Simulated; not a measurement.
Consider SiC (P6_3mc).

```xyz
8
Lattice="3.0757 0.0000 0.0000 -1.5378 2.6636 0.0000 0.0000 0.0000 10.0706" Properties=species:S:1:pos:R:3 pbc="T T T"
Si    1.5378    0.8879    9.4447
Si    0.0000    1.7758    4.4094
Si    0.0000    0.0000    6.9275
Si    0.0000    0.0000    1.8922
C     1.5378    0.8879    7.5510
C     0.0000    1.7758    2.5157
C     0.0000    0.0000    5.0400
C     0.0000    0.0000    0.0046
```

The cell and positions are those that the Materials Project relaxed with its own functionals (PBE, PBE+U or r2SCAN), kept fixed. PAW set soft_2, made with PBE.

Gaps computed with an electronic-structure code without a self-energy: LDA 2.18 eV, PBE 2.23 eV, HSE06 3.14 eV and DDH-PBE0 3.14 eV. The mean ε∞ by PBE perturbation theory is 7.08.

Question: What gap should G0W0 on PBE give (6×6×2 mesh, 529 empty bands, screening to 200 eV, default PAW files)?

About 3.14 eV: on its mesh the run moves the gap from 2.22 eV by +0.91 eV. Among the scalar-relativistic levels given, HSE06 is nearest (+0.00 eV). One-shot corrections scale roughly with one over ε∞, here 0.14. Bands and cutoff are finite, so the gap is not at the basis limit. The miss can reach some tenths of an eV and take either sign; the mesh is an error of its own.

Wall times in the study that this comes from, which may hold more runs than are used here (SiC, 8 atoms, cutoff 420 eV), all on 1 × NVIDIA H100 80GB HBM3 (shared by up to 6 runs) with 3 threads of AMD EPYC 7R13 (Zen 3), shared host:

| run | level | k-mesh | empty bands | screening cutoff | frequencies | wall time |
| --- | --- | --- | --- | --- | --- | --- |
| SCF and bands | PBE | 12×12×2 | – | – | – | 8.6 s |
| G0W0 | PBE | 6×6×2 | 529 | 200 eV | contour deformation | 61 s |
| SCF and bands | HSE06 | 6×6×2 | – | – | – | 18 s |
| dielectric response | PBE | 9×9×2 | – | – | – | 32 s |
| SCF and bands | LDA | 12×12×2 | – | – | – | 5.7 s |
| SCF and bands | dielectric-dependent PBE0 | 6×6×2 | – | – | – | 45 s |

[Paths, hosts, dates, memory and timing lines, banners, echoed tables and standing remarks are left out of the program output.]

[Logs are printed without paths, hosts, clocks, repeated set-up lines and the standing remarks that a program may print on its own settings, such as how far it seeks lower states.]

[Runs of the session that timed out or met a known fault of the program may be left out.]

[Cells called generated may have been cut or substituted from an entry of the Crystallography Open Database or the Materials Project.]

[Hosts, paths, dates, database ids (printed as entryN), source tags and the programs' standing remarks are cut or masked in the printed files.]
